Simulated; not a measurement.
# RbScS2: convergence and level of theory in optics

Aim: to see which settings the spectrum of RbScS2 depends on, and what each costs.

Calculated with an electronic-structure code; DFT, PBE, plane-wave PAW, default files, scalar-relativistic, independent-particle optical response without local fields.

### Step 1. Set-up

It takes space group R-3m (No. 166, trigonal). Conventional cell: a = 3.830 Å, b = 3.830 Å, c = 22.656 Å, α = 90.00°, β = 90.00°, γ = 120.00°. Nearest to Rb lie 6 S at 3.25 Å. Nearest to Sc lie 6 S at 2.61 Å. S has 3 Sc at 2.61 Å and 3 Rb at 3.25 Å nearest. Farther neighbours and most contacts between anions are not listed.

### Step 2. Spectrum

With the density converged, the vertical transitions are summed over the zone.

input.yaml

```yaml
crystal:
  lattice:
    - [1.91495, 1.105596898, 7.552]
    - [-1.91495, 1.105596898, 7.552]
    - [0.0, -2.211193796, 7.552]
  atoms:
    - { symbol: Rb, position: [0.0, 0.0, 0.0] }
    - { symbol: Sc, position: [0.5, 0.5, 0.5] }
    - { symbol: S, position: [0.77189, 0.77189, 0.77189] }
    - { symbol: S, position: [0.22811, 0.22811, 0.22811] }
kpoints:
  mp_grid: { grid: [7, 7, 7] }
scf:
  occupations: { method: fixed }
hamiltonian:
  xc: pbe
  pseudopotentials: { kind: paw }
output:
  optics:
    e_range: [0, 20]
    de: 0.05
    sigma: 0.15
    nscf_kmesh: { grid: [8, 8, 8] }
    bands: { spectra_wanted_up_to: 20 }
```

Command:

```bash
$ dft run input.yaml --threads 4 --pin off --max-ram 8192MiB --backend cpu --events-out ev --progress --plain --runs-dir out
```

Numbers of over 12 decimals in the logs are rounded to 6 here.

Log:

```text
[...]
Crystal: 4 atoms, lattice volume = 95.933 Å³
Basis set: ecut = 420 eV, 1885 PW (Γ), FFT grids on a1−a3, a2−a3, a3
Bands: 20, of which v1, the nominal top of the filled ones, is band 16 counted from 1 (15 counted from 0)
[...]
Space group: R-3m (ITA 166), of the structure as read, at distance tolerance 4.6e-5 Å
k-points: 44 of 343
[...]
preconditioner: auto → Resta (q_TF=auto, 2.272 Å⁻¹)  ε∞=4.8  [insulator: Δε(μ)=1.758 eV  Ē_g=9.099 eV  n_scr=22 (ndim 8)  ℏωp=17.8 eV  f_vac=0.015  ε∞_Penn≈4.8]
[...]
SCF 1 converged in 8 iterations: F = -7214.183773 eV  dr2 = 5.28e-12
[...]
SCF converged after 8 iterations
Free energy (F): -7214.183773 eV
[...]
Fermi energy:    6.461890 eV
[...]
(head of the table of spectra)
# eps_inf(xx yy zz) = 6.670223 6.670223 5.785667
# eps_inf_bands = all
# eps_inf_summed_bands(xx yy zz) = 6.657072 6.657072 5.772155
# eps_inf_completed(xx yy zz) = 6.670223 6.670223 5.785667
# k_sum = mesh_cells
# eps2_relative_error = 0.0007
# eps_inf_relative_error = 0.0038
# f_sum_n_eff(xx yy zz) = 25.635710 25.635710 25.582153 of n_electrons = 32.000000
# f_sum_n_eff_momentum_only(xx yy zz) = 27.867650 27.867650 27.804306
# n_bands = 61
# n_bands_set_by = photon_energy
# valid_up_to_ev = 26.934716
# evaluated_top_ev = 78.700000
# all_electron_strengths = true
# band_completion = completed
# lanczos_steps = 6
# wanted_up_to_ev = 20.000000
# change_inside_cells = 0.0002 (estimated)
```

Run time: 65 s. Hardware: 4 threads of Arm Neoverse V1, shared host; peak memory 1.4 GiB.

Numbers from this step:

| Property | Result |
| --- | --- |
| electronic dielectric constant ε∞, mean over x, y and z (by symmetry where fewer were run) | 6.375 |
| absorption onset, first axis (α over 10⁴ cm⁻¹, or the direct gap if that lies higher) | 2.483 eV |
| main peak of Im epsilon, first axis | 2.936 eV |
| photocurrent from vertical transitions in a film 500 nm thick on a perfect mirror (two passes), AM1.5G, no front reflection, all carriers collected | 6.413 mA/cm² |
| least direct gap on the mesh | 2.483 eV |
| bands summed | 61 |
| spectra valid up to | 26.93 eV |
| program's estimate of the k-sum error in Im epsilon | 0.07 % |
| electrons in the f-sum | 25.64 |

The Im ε has structure finer than the step of the table below, so its rows give means over 0.5 eV, whole bins alone (the curve runs from 0 to 20 eV). Peaks (eV: height): E ∥ x or y 2.95: 11.1, 4.65: 8.45, 7.50: 5.18; E ∥ z 4.75: 9.06, 7.60: 7.20, 18.50: 2.05.

Im ε against photon energy; means over each step:

| photon energy (eV) | E ∥ x or y | E ∥ z |
| --- | --- | --- |
| 1.5 | 0 | 0 |
| 2.0 | 0.00176 | 1.9e-4 |
| 2.5 | 2.83 | 0.924 |
| 3.0 | 10.0 | 4.07 |
| 3.5 | 4.60 | 3.65 |
| 4.0 | 4.43 | 3.60 |
| 4.5 | 7.71 | 6.17 |
| 5.0 | 7.07 | 7.15 |
| 5.5 | 6.69 | 5.75 |
| 6.0 | 5.78 | 4.54 |
| 6.5 | 2.86 | 4.43 |
| 7.0 | 2.44 | 4.87 |
| 7.5 | 4.73 | 6.82 |
| 8.0 | 3.00 | 5.94 |
| 8.5 | 2.92 | 3.77 |
| 9.0 | 3.17 | 3.14 |
| 9.5 | 3.00 | 2.83 |
| 10.0 | 2.67 | 2.66 |
| 10.5 | 2.21 | 2.37 |
| 11.0 | 2.26 | 2.39 |
| 11.5 | 2.12 | 2.13 |
| 12.0 | 2.05 | 1.92 |
| 12.5 | 1.92 | 1.69 |
| 13.0 | 1.75 | 1.35 |
| 13.5 | 1.24 | 1.17 |
| 14.0 | 1.43 | 0.902 |
| 14.5 | 1.69 | 1.11 |
| 15.0 | 1.81 | 0.956 |
| 15.5 | 1.43 | 0.772 |
| 16.0 | 1.34 | 0.690 |
| 16.5 | 1.37 | 0.919 |
| 17.0 | 1.16 | 1.17 |
| 17.5 | 1.26 | 1.33 |
| 18.0 | 1.17 | 1.35 |
| 18.5 | 1.12 | 1.91 |
| 19.0 | 0.757 | 1.37 |
| 19.5 | 0.503 | 0.696 |

### Step 3. Functional LDA

The cell stays as it is, so only the potential changes with the functional.

This step: DFT, LDA, plane-wave PAW, default files, scalar-relativistic, independent-particle optical response without local fields.

Edit input.yaml of step 2 so:

```diff
@@ -15,3 +15,3 @@
 hamiltonian:
-  xc: pbe
+  xc: lda
   pseudopotentials: { kind: paw }
```

Log:

```text
[...]
Crystal: 4 atoms, lattice volume = 95.933 Å³
Basis set: ecut = 420 eV, 1885 PW (Γ), FFT grids on a1−a3, a2−a3, a3
Bands: 20, of which v1, the nominal top of the filled ones, is band 16 counted from 1 (15 counted from 0)
[...]
k-points: 44 of 343
[...]
SCF 1 converged in 10 iterations: F = -7006.075076 eV  dr2 = 5.53e-13
[...]
SCF converged after 10 iterations
Free energy (F): -7006.075076 eV
[...]
Fermi energy:    6.217790 eV
[...]
(head of the table of spectra)
# eps_inf(xx yy zz) = 7.118513 7.118513 6.156934
# eps_inf_bands = all
# eps_inf_summed_bands(xx yy zz) = 7.105156 7.105156 6.143220
# eps_inf_completed(xx yy zz) = 7.118513 7.118513 6.156934
# k_sum = mesh_cells
# eps2_relative_error = 0.0006
# eps_inf_relative_error = 0.0037
# f_sum_n_eff(xx yy zz) = 25.574252 25.574252 25.523380 of n_electrons = 32.000000
# f_sum_n_eff_momentum_only(xx yy zz) = 27.968613 27.968613 27.904990
# n_bands = 61
# n_bands_set_by = photon_energy
# valid_up_to_ev = 26.705516
# evaluated_top_ev = 77.950000
# all_electron_strengths = true
# band_completion = completed
# lanczos_steps = 7
# wanted_up_to_ev = 20.000000
# change_inside_cells = 0.0002 (estimated)
```

The job ended after 70 s (4 threads; peak memory 1.3 GiB).

This step gave:

* electronic dielectric constant ε∞, mean over x, y and z (by symmetry where fewer were run): 6.798
* absorption onset, first axis (α over 10⁴ cm⁻¹, or the direct gap if that lies higher): 2.332 eV
* main peak of Im epsilon, first axis: 2.772 eV
* photocurrent from vertical transitions in a film 500 nm thick on a perfect mirror (two passes), AM1.5G, no front reflection, all carriers collected: 8.462 mA/cm²
* least direct gap on the mesh: 2.332 eV
* spectra valid up to: 26.71 eV
* program's estimate of the k-sum error in Im epsilon: 0.06 %
* electrons in the f-sum: 25.57

The Im ε, E ∥ x or y has structure finer than the step of the table below, so its rows give means over 0.5 eV, whole bins alone (the curve runs from 0 to 20 eV). Peaks (eV: height): base run 2.95: 11.1, 4.65: 8.45, 7.50: 5.18; functional LDA 2.75: 11.8, 4.70: 7.93, 7.35: 5.40.

The runs together, line E ∥ x or y. Im ε, E ∥ x or y against photon energy; means over each step:

```
photon energy (eV)  base run  functional LDA
               1.5         0               0
               2.0   0.00176          0.0597
               2.5      2.83            6.30
               3.0      10.0            9.49
               3.5      4.60            4.30
               4.0      4.43            5.29
               4.5      7.71            7.65
               5.0      7.07            7.09
               5.5      6.69            6.87
               6.0      5.78            5.98
               6.5      2.86            2.74
               7.0      2.44            3.20
               7.5      4.73            4.61
               8.0      3.00            2.77
               8.5      2.92            3.03
               9.0      3.17            3.07
               9.5      3.00            3.03
              10.0      2.67            2.39
              10.5      2.21            2.16
              11.0      2.26            2.22
              11.5      2.12            2.01
              12.0      2.05            2.10
              12.5      1.92            1.88
              13.0      1.75            1.65
              13.5      1.24            1.40
              14.0      1.43            1.70
              14.5      1.69            1.95
              15.0      1.81            1.56
              15.5      1.43            1.29
              16.0      1.34            1.46
              16.5      1.37            1.06
              17.0      1.16            1.32
              17.5      1.26            1.15
              18.0      1.17            1.15
              18.5      1.12            1.03
              19.0     0.757           0.610
              19.5     0.503           0.488
```

ε∞ goes from 6.38 to 6.80, the least direct gap goes from 2.48 to 2.33 eV, the onset goes from 2.48 to 2.33 eV and the main peak goes from 2.94 to 2.77 eV, at about the same cost.

### Step 4. Functional r2SCAN

The geometry of step 2 again, with the functional and the cutoff changed.

One rung up from the GGA: a meta-GGA.

This step: DFT, r2SCAN, plane-wave PAW, default files, scalar-relativistic, independent-particle optical response without local fields.

Edit input.yaml of step 3 so:

```diff
@@ -15,3 +15,3 @@
 hamiltonian:
-  xc: lda
+  xc: r2scan
   pseudopotentials: { kind: paw }
```

Total energies of two functionals don't compare. The cutoff isn't typed and follows the default for these files.

Log:

```text
[...]
Crystal: 4 atoms, lattice volume = 95.933 Å³
Basis set: ecut = 500 eV, 2391 PW (Γ), FFT grids on a1−a3, a2−a3, a3, exchange–correlation on 120×120×240 points (64 copies of the dense FFT grid, shifted against one another)
Bands: 20, of which v1, the nominal top of the filled ones, is band 16 counted from 1 (15 counted from 0)
[...]
k-points: 44 of 343
[...]
SCF 1 converged in 9 iterations: F = -7238.211348 eV  dr2 = 3.92e-12
[...]
SCF converged after 9 iterations
Free energy (F): -7238.211348 eV
[...]
Fermi energy:    6.223858 eV
[...]
(head of the table of spectra)
# eps_inf(xx yy zz) = 5.854176 5.854176 5.172194
# eps_inf_bands = all
# eps_inf_summed_bands(xx yy zz) = 5.841593 5.841593 5.159223
# eps_inf_completed(xx yy zz) = 5.854176 5.854176 5.172194
# k_sum = mesh_cells
# eps2_relative_error = 0.0007
# eps_inf_relative_error = 0.0038
# f_sum_n_eff(xx yy zz) = 26.927127 26.927127 26.864882 of n_electrons = 32.000000
# f_sum_n_eff_momentum_only(xx yy zz) = 26.544813 26.544813 26.482803
# n_bands = 61
# n_bands_set_by = photon_energy
# valid_up_to_ev = 28.351202
# evaluated_top_ev = 82.250000
# all_electron_strengths = true
# band_completion = completed
# lanczos_steps = 6
# wanted_up_to_ev = 20.000000
# change_inside_cells = 0.0001 (estimated)
```

Run time: 96 s. Hardware: 4 threads; peak memory 1.7 GiB; 6.2 min of CPU time.

Numbers from this step:

* electronic dielectric constant ε∞, mean over x, y and z (by symmetry where fewer were run): 5.627
* absorption onset, first axis (α over 10⁴ cm⁻¹, or the direct gap if that lies higher): 2.869 eV
* main peak of Im epsilon, first axis: 3.336 eV
* photocurrent from vertical transitions in a film 500 nm thick on a perfect mirror (two passes), AM1.5G, no front reflection, all carriers collected: 2.621 mA/cm²
* least direct gap on the mesh: 2.869 eV
* spectra valid up to: 28.35 eV
* program's estimate of the k-sum error in Im epsilon: 0.07 %
* electrons in the f-sum: 26.93

The Im ε, E ∥ x or y has structure finer than the step of the table below, so its rows give means over 0.5 eV, whole bins alone (the curve runs from 0 to 20 eV). Peaks (eV: height): base run 2.95: 11.1, 4.65: 8.45, 7.50: 5.18; functional r2SCAN 3.35: 9.55, 5.05: 8.41, 8.15: 4.72.

The runs together, line E ∥ x or y. Im ε, E ∥ x or y against photon energy; means over each step:

| photon energy (eV) | base run | functional r2SCAN |
| --- | --- | --- |
| 1.5 | 0 | 0 |
| 2.0 | 0.00176 | 0 |
| 2.5 | 2.83 | 0.0248 |
| 3.0 | 10.0 | 4.25 |
| 3.5 | 4.60 | 8.15 |
| 4.0 | 4.43 | 3.52 |
| 4.5 | 7.71 | 4.43 |
| 5.0 | 7.07 | 7.78 |
| 5.5 | 6.69 | 6.19 |
| 6.0 | 5.78 | 5.95 |
| 6.5 | 2.86 | 4.99 |
| 7.0 | 2.44 | 2.25 |
| 7.5 | 4.73 | 2.09 |
| 8.0 | 3.00 | 4.07 |
| 8.5 | 2.92 | 3.11 |
| 9.0 | 3.17 | 2.71 |
| 9.5 | 3.00 | 3.07 |
| 10.0 | 2.67 | 3.00 |
| 10.5 | 2.21 | 2.94 |
| 11.0 | 2.26 | 2.31 |
| 11.5 | 2.12 | 2.19 |
| 12.0 | 2.05 | 2.22 |
| 12.5 | 1.92 | 1.98 |
| 13.0 | 1.75 | 2.01 |
| 13.5 | 1.24 | 1.83 |
| 14.0 | 1.43 | 1.41 |
| 14.5 | 1.69 | 1.22 |
| 15.0 | 1.81 | 1.47 |
| 15.5 | 1.43 | 1.78 |
| 16.0 | 1.34 | 1.71 |
| 16.5 | 1.37 | 1.22 |
| 17.0 | 1.16 | 1.39 |
| 17.5 | 1.26 | 1.14 |
| 18.0 | 1.17 | 1.07 |
| 18.5 | 1.12 | 1.20 |
| 19.0 | 0.757 | 1.13 |
| 19.5 | 0.503 | 1.06 |

ε∞ goes from 6.38 to 5.63, the least direct gap goes from 2.48 to 2.87 eV, the onset goes from 2.48 to 2.87 eV and the main peak goes from 2.94 to 3.34 eV, at 1.5 times the base run's time.

### Step 5. Static response with local fields, r2SCAN

Perturbation theory gives the static response with local fields and the functional's kernel, and it needs no empty bands.

This step: DFT, r2SCAN, plane-wave PAW, default files, scalar-relativistic, static field response by perturbation theory with local fields.

Edit input.yaml of step 4 so:

```diff
@@ -17,8 +17,2 @@
   pseudopotentials: { kind: paw }
-output:
-  optics:
-    e_range: [0, 20]
-    de: 0.05
-    sigma: 0.15
-    nscf_kmesh: { grid: [8, 8, 8] }
-    bands: { spectra_wanted_up_to: 20 }
+dielectric: {}
```

Log:

```text
[...]
Crystal: 4 atoms, lattice volume = 95.933 Å³
Basis set: ecut = 500 eV, 2391 PW (Γ), exchange–correlation on 240×240×240 points (64 copies of the dense FFT grid, shifted against one another)
Bands: 20, of which v1, the nominal top of the filled ones, is band 16 counted from 1 (15 counted from 0)
[...]
k-points: 100 of 343 (irreducible under 2 space group operations, time reversal used)
[...]
SCF 1 converged in 8 iterations: F = -7238.211348 eV  dr2 = 6.21e-11
[...]
DFPT response loops at Γ: preconditioner auto → Resta (q_TF=auto, 2.272 Å⁻¹)  ε∞=5.3 (no band partly filled); β = 1.00, the filter's whole step (`scf.mixing.beta` (0.50) is not read by the response loops at its default; to damp them type it under 1.00, their step now; it binds the ground state too); Broyden in place of MSR1
[...]
Bands: 17, of which v1, the nominal top of the filled ones, is band 16 counted from 1 (15 counted from 0)
k-points: 110 of 1000
[...]
SCF 1 converged in 3 iterations: F = -7238.198568 eV  dr2 = 1.88e-8
[...]
SCF converged after 8 iterations
Free energy (F): -7238.211348 eV
[...]
Fermi energy:    6.223857 eV
[...]
ε∞ (high-frequency dielectric tensor):
[...]
solved inside a basis spanned on kpoints, on 10×10×10 k-points, its susceptibility summed on 12×12×12: ε∞ is read to err by 1.9e-2, Z* by 2.0e-2 e (field_mesh: kpoints solves on kpoints); Z* is corrected for what the basis lacks
```

Run time: 4.9 min. Hardware: 4 threads; peak memory 3.8 GiB; 19 min of CPU time.

Numbers from this step:

```
electronic dielectric constant ε∞, mean over x, y and z (by symmetry where fewer were run) : 5.144
```

ε∞ with local fields:

```
5.60 0.00 0.00
0.00 5.60 0.00
0.00 0.00 4.23
```

Diagonal elements. Born, by row:

| atom | Z*xx (e) | Z*yy (e) | Z*zz (e) |
| --- | --- | --- | --- |
| Rb1 | 1.015 | 1.015 | 1.967 |
| Sc2 | 4.362 | 4.362 | 1.638 |
| S3 | -2.688 | -2.688 | -1.802 |
| S4 | -2.688 | -2.688 | -1.802 |

The principal values of the ε∞ with local fields are 4.23, 5.60 and 5.60.

### Step 6. Spin-orbit coupling

Spin-orbit coupling splits p, d and f bands, most on heavy atoms, and doubles the states to solve for.

This step: DFT, PBE, plane-wave PAW, default files, with spin-orbit coupling, independent-particle optical response without local fields.

input.yaml, the sections that differ from step 5:

```yaml
hamiltonian:
  xc: pbe
  pseudopotentials: { kind: paw_fr }
magnetization:
  noncollinear: true
  spin_orbit: true
output:
  optics:
    e_range: [0, 20]
    de: 0.05
    sigma: 0.15
    nscf_kmesh: { grid: [8, 8, 8] }
    bands: { spectra_wanted_up_to: 20 }
# crystal, kpoints, scf: as in step 5
# dielectric: removed
```

Log:

```text
[...]
Crystal: 4 atoms, lattice volume = 95.933 Å³
Basis set: ecut = 420 eV, 1885 PW (Γ), FFT grids on a1−a3, a2−a3, a3
Bands: 40, of which v1, the nominal top of the filled ones, is band 32 counted from 1 (31 counted from 0)
[...]
k-points: 44 of 343
[...]
SCF 1 converged in 11 iterations: F = -7214.760561 eV  dr2 = 4.14e-12
[...]
SCF converged after 11 iterations
Magnetization: |M| = 0.0000 μB,  M = (+0.0000, +0.0000, +0.0000) μB
[...]
Free energy (F): -7214.760561 eV
[...]
Fermi energy:    6.495353 eV
[...]
(head of the table of spectra)
# eps_inf(xx yy zz) = 6.671504 6.671504 5.786642
# eps_inf_bands = all
# eps_inf_summed_bands(xx yy zz) = 6.658350 6.658350 5.773127
# eps_inf_completed(xx yy zz) = 6.671504 6.671504 5.786642
# k_sum = mesh_cells
# eps2_relative_error = 0.0006
# eps_inf_relative_error = 0.0038
# f_sum_n_eff(xx yy zz) = 25.635715 25.635715 25.581969 of n_electrons = 32.000000
# f_sum_n_eff_momentum_only(xx yy zz) = 27.865201 27.865201 27.801567
# n_bands = 122
# n_bands_set_by = photon_energy
# valid_up_to_ev = 26.908787
# evaluated_top_ev = 78.700000
# all_electron_strengths = true
# band_completion = completed
# lanczos_steps = 6
# wanted_up_to_ev = 20.000000
# change_inside_cells = 0.0002 (estimated)
```

Run time: 16 min. Hardware: 4 threads; peak memory 3.9 GiB.

Numbers from this step:

- electronic dielectric constant ε∞, mean over x, y and z (by symmetry where fewer were run): 6.377
- absorption onset, first axis (α over 10⁴ cm⁻¹, or the direct gap if that lies higher): 2.448 eV
- main peak of Im epsilon, first axis: 2.941 eV
- photocurrent from vertical transitions in a film 500 nm thick on a perfect mirror (two passes), AM1.5G, no front reflection, all carriers collected: 6.853 mA/cm²
- least direct gap on the mesh: 2.448 eV
- bands summed: 122
- spectra valid up to: 26.91 eV
- program's estimate of the k-sum error in Im epsilon: 0.06 %
- electrons in the f-sum: 25.64

The Im ε, E ∥ x or y has structure finer than the step of the table below, so its rows give means over 1 eV, whole bins alone (the curve runs from 0 to 20 eV). Peaks (eV: height): base run 3.0: 11.1, 4.7: 8.45, 7.5: 5.18; spin-orbit coupling 3.0: 11.1, 4.7: 8.42, 7.5: 5.17.

The runs together, line E ∥ x or y. Table of Im ε, E ∥ x or y by photon energy; means over each step:

| photon energy (eV) | base run | spin-orbit coupling |
| --- | --- | --- |
| 1 | 0 | 0 |
| 2 | 0.142 | 0.154 |
| 3 | 7.66 | 7.65 |
| 4 | 4.90 | 4.91 |
| 5 | 7.31 | 7.30 |
| 6 | 5.41 | 5.41 |
| 7 | 2.94 | 2.94 |
| 8 | 3.42 | 3.42 |
| 9 | 3.07 | 3.07 |
| 10 | 2.67 | 2.67 |
| 11 | 2.23 | 2.23 |
| 12 | 2.01 | 2.03 |
| 13 | 1.67 | 1.66 |
| 14 | 1.41 | 1.50 |
| 15 | 1.75 | 1.61 |
| 16 | 1.37 | 1.34 |
| 17 | 1.22 | 1.26 |
| 18 | 1.19 | 1.20 |
| 19 | 0.771 | 0.751 |

ε∞ stays at 6.38, the least direct gap goes from 2.48 to 2.45 eV, the onset goes from 2.48 to 2.45 eV and the main peak stays at 2.94 eV, at 15 times the base run's time.

(Continued in part 2 of 2.)

[Logs are printed without paths, hosts, clocks, repeated set-up lines and the standing remarks that a program may print on its own settings, such as how far it seeks lower states.]

[Hosts, paths, dates, database ids (printed as entryN), source tags and the programs' standing remarks are cut or masked in the printed files.]
